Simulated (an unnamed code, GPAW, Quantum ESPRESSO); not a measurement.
# GaN: valence-band photoemission, part 3 of 9

What would valence photoemission of GaN look like, and what sets its shape?

unnamed code, Quantum ESPRESSO 7.5 and GPAW 26.7.0; DFT, PBEsol, plane-wave PAW, default files, scalar-relativistic (the session's first sound run).

So far. Step 3 (With spin–orbit coupling): The path shows a direct gap of 1.66 eV (valence top at Γ, conduction bottom at Γ). Step 4 (With LDA): At this level the gap is 1.73 eV on the path.

## Step 5: The same cell in Quantum ESPRESSO

This step: DFT, PBEsol, plane waves, ultrasoft GBRV pseudopotentials, scalar-relativistic (Quantum ESPRESSO 7.5).

The main run's cell is run in Quantum ESPRESSO, with other potentials, to see which digits hang on the program.

scf.in reads:

```
&control
  calculation = 'scf'
  prefix = 'pes'
  outdir = './tmp'
  pseudo_dir = './pp'
  tprnfor = .true.
  tstress = .true.
/
&system
  ibrav = 0
  nat = 2
  ntyp = 2
  ecutwfc = 40.0
  ecutrho = 200.0
  occupations = 'smearing'
  nbnd = 20
  smearing = 'fd'
  degauss = 0.00147
/
&electrons
  conv_thr = 2e-09
  mixing_beta = 0.5
  electron_maxstep = 120
/
ATOMIC_SPECIES
Ga 69.7230 ga_pbesol_v1.4.uspp.F.UPF
N 14.0070 n_pbesol_v1.2.uspp.F.UPF
CELL_PARAMETERS angstrom
 0.000000000 2.253500607 2.253500607
 2.253500607 0.000000000 2.253500607
 2.253500607 2.253500607 0.000000000
ATOMIC_POSITIONS crystal
Ga 0.000000000 0.000000000 0.000000000
N 0.250000000 0.250000000 0.250000000
K_POINTS automatic
10 10 10 0 0 0
```

On the command line:

```console
OMP_NUM_THREADS=1 mpirun -n 4 pw.x -nk 4 -in scf.in > scf.out
```

Output:

```text
Program PWSCF v.7.5 starts

     This program is part of the open-source Quantum ESPRESSO suite
     for quantum simulation of materials; please cite
         "P. Giannozzi et al., J. Phys.:Condens. Matter 21 395502 (2009);
         "P. Giannozzi et al., J. Phys.:Condens. Matter 29 465901 (2017);
         "P. Giannozzi et al., J. Chem. Phys. 152 154105 (2020);
          URL
     in publications or presentations arising from this work. More details at

     Parallel version (MPI & OpenMP), running on       4 processor cores
     Number of MPI processes:                 4
     Threads/MPI process:                     1

     MPI processes distributed on     1 nodes
     90984 MiB available memory on the printing compute node when the environment starts

     Current dimensions of program PWSCF are:
     Max number of different atomic species (ntypx) = 10
     Max number of k-points (npk) =  40000
     Max angular momentum in pseudopotentials (lmaxx) =  4
     Message from routine setup:
     using ibrav=0 with symmetry is DISCOURAGED, use correct ibrav instead

     K-points division:     npool     =       4
     Subspace diagonalization in iterative solution of the eigenvalue problem:
     a serial algorithm will be used

     G-vector sticks info
     --------------------
     sticks:   dense  smooth     PW     G-vecs:    dense   smooth      PW
     Sum         499     397    127                 7391     5209     965

     Using Slab Decomposition

     bravais-lattice index     =            0
     lattice parameter (alat)  =       6.0224  a.u.
     unit-cell volume          =     154.4542 (a.u.)^3
     number of atoms/cell      =            2
     number of atomic types    =            2
     number of electrons       =        24.00
     number of Kohn-Sham states=           20
     kinetic-energy cutoff     =      40.0000  Ry
     charge density cutoff     =     200.0000  Ry
     scf convergence threshold =      2.0E-09
     mixing beta               =       0.5000
     number of iterations used =            8  plain     mixing
     Exchange-correlation= SLA  PW   PSX  PSC
                           (   1   4  10   8   0   0   0)

     celldm(1)=   6.022427  celldm(2)=   0.000000  celldm(3)=   0.000000
     celldm(4)=   0.000000  celldm(5)=   0.000000  celldm(6)=   0.000000

     crystal axes: (cart. coord. in units of alat)
               a(1) = (   0.000000   0.707107   0.707107 )
               a(2) = (   0.707107   0.000000   0.707107 )
               a(3) = (   0.707107   0.707107   0.000000 )

     reciprocal axes: (cart. coord. in units 2 pi/alat)
               b(1) = ( -0.707107  0.707107  0.707107 )
               b(2) = (  0.707107 -0.707107  0.707107 )
               b(3) = (  0.707107  0.707107 -0.707107 )

     PseudoPot. # 1 for Ga read from file:
     ./pp/ga_pbesol_v1.4.uspp.F.UPF
     Pseudo is Ultrasoft + core correction, Zval = 19.0
     Generated by new atomic code, or converted to UPF format
     Using radial grid of  871 points,  6 beta functions with:
                l(1) =   0
                l(2) =   0
                l(3) =   1
                l(4) =   1
                l(5) =   2
                l(6) =   2
     Q(r) pseudized with  8 coefficients,  rinner =    1.250   1.250   1.250
                                                       1.250   1.250

     PseudoPot. # 2 for N  read from file:
     ./pp/n_pbesol_v1.2.uspp.F.UPF
     Pseudo is Ultrasoft + core correction, Zval =  5.0
     Generated by new atomic code, or converted to UPF format
     Using radial grid of  729 points,  4 beta functions with:
                l(1) =   0
                l(2) =   0
                l(3) =   1
                l(4) =   1
     Q(r) pseudized with  8 coefficients,  rinner =    0.900   0.900   0.900

     atomic species   valence    mass     pseudopotential
     Ga               19.00    69.72300     Ga( 1.00)
     N                 5.00    14.00700     N ( 1.00)

     24 Sym. Ops. (no inversion) found

   Cartesian axes

     site n.     atom                  positions (alat units)
         1        Ga     tau(   1) = (   0.0000000   0.0000000   0.0000000  )
         2        N      tau(   2) = (   0.3535534   0.3535534   0.3535534  )

     number of k points=    47  Fermi-Dirac smearing, width (Ry)=  0.0015
                       cart. coord. in units 2pi/alat
        k(    1) = (   0.0000000   0.0000000   0.0000000), wk =   0.0020000
        k(    2) = (   0.0707107   0.0707107  -0.0707107), wk =   0.0160000
        k(    3) = (   0.1414214   0.1414214  -0.1414214), wk =   0.0160000
        k(    4) = (   0.2121320   0.2121320  -0.2121320), wk =   0.0160000
        k(    5) = (   0.2828427   0.2828427  -0.2828427), wk =   0.0160000
        k(    6) = (  -0.3535534  -0.3535534   0.3535534), wk =   0.0080000
        k(    7) = (   0.1414214  -0.0000000   0.0000000), wk =   0.0120000
        k(    8) = (   0.2121320   0.0707107  -0.0707107), wk =   0.0480000
        k(    9) = (   0.2828427   0.1414214  -0.1414214), wk =   0.0480000
        k(   10) = (   0.3535534   0.2121320  -0.2121320), wk =   0.0480000
        k(   11) = (  -0.2828427  -0.4242641   0.4242641), wk =   0.0480000
        k(   12) = (  -0.2121320  -0.3535534   0.3535534), wk =   0.0480000
        k(   13) = (  -0.1414214  -0.2828427   0.2828427), wk =   0.0480000
        k(   14) = (  -0.0707107  -0.2121320   0.2121320), wk =   0.0480000
        k(   15) = (   0.0000000  -0.1414214   0.1414214), wk =   0.0240000
        k(   16) = (   0.2828427  -0.0000000   0.0000000), wk =   0.0120000
[...]
k(   40) = (   0.0000000  -0.2828427   0.4242641), wk =   0.0480000
        k(   41) = (  -0.1414214  -0.5656854   0.7071068), wk =   0.0480000
        k(   42) = (  -0.0707107  -0.4949747   0.6363961), wk =   0.0960000
        k(   43) = (  -0.0000000  -0.4242641   0.5656854), wk =   0.0480000
        k(   44) = (  -0.7071068   0.1414214   0.0000000), wk =   0.0240000
        k(   45) = (  -0.1414214  -0.4242641   0.7071068), wk =   0.0480000
        k(   46) = (  -0.0707107  -0.3535534   0.6363961), wk =   0.0480000
        k(   47) = (  -0.7071068   0.2828427   0.0000000), wk =   0.0240000

     Dense  grid:     7391 G-vectors     FFT dimensions: (  27,  27,  27)

     Smooth grid:     5209 G-vectors     FFT dimensions: (  25,  25,  25)

     Check: negative core charge=   -0.000002

     Initial potential from superposition of free atoms

[...]
-81.7949 -81.7944 -81.7944  -5.1197  -2.6992  -2.6992  -2.6755  -2.3873
    -2.3873   9.5873  10.5878  10.5878  13.2406  20.4000  21.0733  21.0733
    28.0214  28.0214  28.0277  29.5867

          k = 0.1414 0.1414-0.1414 (   649 PWs)   bands (ev):

   -81.7952 -81.7945 -81.7945  -4.8332  -2.6671  -2.6671  -2.5157  -2.3862
    -2.3862   7.7673  10.3222  10.3222  14.3107  19.6159  21.3376  21.3376
    26.9116  27.2643  27.2643  31.9328

          k = 0.2121 0.2121-0.2121 (   652 PWs)   bands (ev):

   -81.7956 -81.7948 -81.7948  -4.5270  -2.6385  -2.6385  -2.3726  -2.3726
    -2.1194   5.8811  10.0224  10.0224  14.9767  19.2530  21.3055  21.3055
    26.2124  27.7613  27.7613  34.0573

          k = 0.2828 0.2828-0.2828 (   664 PWs)   bands (ev):

   -81.7968 -81.7949 -81.7949  -4.3434  -2.6261  -2.6261  -2.3501  -2.3501
    -1.5002   4.2849   9.7982   9.7982  15.2165  19.2694  21.0708  21.0708
    26.0624  29.1704  29.1704  34.1285

          k =-0.3536-0.3536 0.3536 (   652 PWs)   bands (ev):

   -81.7969 -81.7945 -81.7945  -4.2904  -2.6237  -2.6237  -2.3387  -2.3387
    -1.1283   3.5813   9.7163   9.7163  15.2568  19.3228  20.9538  20.9538
    26.1161  30.1816  30.1816  33.7299

          k = 0.1414-0.0000 0.0000 (   657 PWs)   bands (ev):

   -81.7948 -81.7948 -81.7948  -5.0824  -2.6868  -2.6868  -2.6789  -2.3965
    -2.3786   9.5940  10.3755  10.3755  13.5127  20.0614  21.2356  21.2356
    25.9146  29.5181  30.0229  30.0229

          k = 0.2121 0.0707-0.0707 (   660 PWs)   bands (ev):

   -81.7953 -81.7948 -81.7948  -4.8549  -2.6665  -2.6536  -2.5697  -2.3947
    -2.3712   8.2601  10.0357  10.1501  14.4269  19.3791  21.3345  21.5792
    24.8583  29.0881  29.1947  31.6647

          k = 0.2828 0.1414-0.1414 (   649 PWs)   bands (ev):

[...]
25.2782  28.2485  29.1801  33.7925

          k = 0.3536 0.2121-0.2121 (   652 PWs)   bands (ev):

[...]
26.1878  28.2792  30.0627  34.3212

          k =-0.2828-0.4243 0.4243 (   659 PWs)   bands (ev):

[...]
26.7459  29.1841  30.4095  33.8487

          k =-0.2121-0.3536 0.3536 (   659 PWs)   bands (ev):

[...]
26.9701  28.8267  29.8766  33.9166

          k =-0.1414-0.2828 0.2828 (   653 PWs)   bands (ev):

[...]
27.0100  27.0571  29.5748  34.2087

          k =-0.0707-0.2121 0.2121 (   652 PWs)   bands (ev):

[...]
26.0627  26.9731  29.3757  32.7991

          k = 0.0000-0.1414 0.1414 (   658 PWs)   bands (ev):

[...]
26.4935  27.0232  29.4743  31.4720

          k = 0.2828-0.0000 0.0000 (   653 PWs)   bands (ev):

[...]
22.9949  31.2897  32.0195  32.0195

          k = 0.3536 0.0707-0.0707 (   655 PWs)   bands (ev):

[...]
k = 0.4243 0.1414-0.1414 (   662 PWs)   bands (ev):

[...]
k =-0.2121-0.4950 0.4950 (   667 PWs)   bands (ev):

[...]
k =-0.1414-0.4243 0.4243 (   660 PWs)   bands (ev):

[...]
k =-0.0707-0.3536 0.3536 (   659 PWs)   bands (ev):

[...]
k = 0.0000-0.2828 0.2828 (   648 PWs)   bands (ev):

[...]
k = 0.4243 0.0000-0.0000 (   652 PWs)   bands (ev):

[...]
k = 0.4950 0.0707-0.0707 (   658 PWs)   bands (ev):

[...]
k =-0.1414-0.5657 0.5657 (   662 PWs)   bands (ev):

[...]
k =-0.0707-0.4950 0.4950 (   669 PWs)   bands (ev):

[...]
k =-0.0000-0.4243 0.4243 (   670 PWs)   bands (ev):

[...]
k = 0.5657-0.0000 0.0000 (   664 PWs)   bands (ev):

[...]
k =-0.0707-0.6364 0.6364 (   662 PWs)   bands (ev):

[...]
k = 0.0000-0.5657 0.5657 (   678 PWs)   bands (ev):

[...]
k =-0.7071 0.0000 0.0000 (   652 PWs)   bands (ev):

[...]
k = 0.2828 0.1414 0.0000 (   652 PWs)   bands (ev):

[...]
k = 0.3536 0.2121-0.0707 (   648 PWs)   bands (ev):

[...]
k =-0.2828-0.4243 0.5657 (   661 PWs)   bands (ev):

[...]
k =-0.2121-0.3536 0.4950 (   664 PWs)   bands (ev):

[...]
k = 0.4243 0.1414-0.0000 (   656 PWs)   bands (ev):

[...]
k =-0.2121-0.4950 0.6364 (   663 PWs)   bands (ev):

[...]
k =-0.1414-0.4243 0.5657 (   664 PWs)   bands (ev):

[...]
k =-0.0707-0.3536 0.4950 (   662 PWs)   bands (ev):

[...]
k = 0.0000-0.2828 0.4243 (   657 PWs)   bands (ev):

[...]
25.7951  29.1905  32.5841  33.4097

          k =-0.1414-0.5657 0.7071 (   664 PWs)   bands (ev):

[...]
24.5315  32.7413  33.1762  35.4896

          k =-0.0707-0.4950 0.6364 (   664 PWs)   bands (ev):

[...]
24.9660  31.4038  33.5201  35.2127

          k =-0.0000-0.4243 0.5657 (   666 PWs)   bands (ev):

[...]
25.2891  29.7416  33.8149  35.1703

          k =-0.7071 0.1414 0.0000 (   662 PWs)   bands (ev):

   -81.7966 -81.7956 -81.7954  -4.1122  -2.6082  -2.4537  -2.4020  -2.3229
    -0.5915   4.6314   7.5900   7.6255  14.7614  17.8163  22.0936  23.4080
    24.8763  32.9501  33.2692  35.2191

          k =-0.1414-0.4243 0.7071 (   666 PWs)   bands (ev):

   -81.7964 -81.7958 -81.7954  -4.1434  -2.5717  -2.5377  -2.4114  -2.3581
    -0.7115   4.9361   6.9192   8.0423  16.7023  18.5709  20.2579  22.7317
    25.5201  29.9341  33.7052  35.2645

          k =-0.0707-0.3536 0.6364 (   674 PWs)   bands (ev):

   -81.7966 -81.7962 -81.7956  -4.1234  -2.5759  -2.5273  -2.3944  -2.3708
    -0.4907   4.8404   6.6686   7.7397  16.9090  18.7073  20.5672  22.2632
    25.7636  29.5548  34.0313  34.9652

          k =-0.7071 0.2828 0.0000 (   670 PWs)   bands (ev):

   -81.7966 -81.7960 -81.7955  -4.1108  -2.5704  -2.5252  -2.3906  -2.3593
    -0.4277   4.8857   7.0580   7.0793  16.4170  18.8417  21.3376  21.7146
    25.6650  30.3294  33.9360  34.8940

     the Fermi energy is    11.8655 ev

!    total energy              =    -435.16716174 Ry
     estimated scf accuracy    <          1.0E-09 Ry
     smearing contrib. (-TS)   =      -0.00000000 Ry
     internal energy E=F+TS    =    -435.16716174 Ry

     The total energy is F=E-TS. E is the sum of the following terms:
     one-electron contribution =    -337.13566770 Ry
     hartree contribution      =     181.11450445 Ry
     xc contribution           =     -53.46500042 Ry
     ewald contribution        =    -225.68099807 Ry

     convergence has been achieved in   9 iterations

     Forces acting on atoms (cartesian axes, Ry/au):

     atom    1 type  1   force =     0.00000000   -0.00000000   -0.00000000
     atom    2 type  2   force =    -0.00000000    0.00000000    0.00000000

     Total force =     0.000000     Total SCF correction =     0.000000

     Computing stress (Cartesian axis) and pressure

          total   stress  (Ry/bohr**3)                   (kbar)     P=      -13.49
  -0.00009173   0.00000000   0.00000000          -13.49        0.00        0.00
   0.00000000  -0.00009173   0.00000000            0.00      -13.49        0.00
   0.00000000   0.00000000  -0.00009173            0.00        0.00      -13.49

     XML data file, charge density, pseudopotentials, collected wavefunctions

     Called by init_run:

     Called by electrons:

     Called by c_bands:

     Called by *egterg:

     Called by h_psi:

     General routines

     Parallel routines

=------------------------------------------------------------------------------=
   JOB DONE.
=------------------------------------------------------------------------------=
```

This step gave:

```yaml
free_energy: -5920.7509 eV
fermi_energy: 11.87 eV
pressure: -1.349 GPa
gap_on_the_k_mesh: 1.684 eV
```

At this level the gap is 1.68 eV on the k-mesh of the self-consistent run, which can miss the band edges.

(Part 3 of 9 ends here.)

[Logs are printed without paths, hosts, clocks, repeated set-up lines and the standing remarks that a program may print on its own settings, such as how far it seeks lower states.]

[Hosts, paths, dates, database ids (printed as entryN), source tags and the programs' standing remarks are cut or masked in the printed files.]

[Maps of the electrostatic potential energy from the unnamed code leave out the sawtooth potential of an applied field or a dipole correction, so their vacuum need not be flat; work functions include it.]

[Peak lists hold at most the 14 tallest peaks of each spectrum; further lines can be left out.]
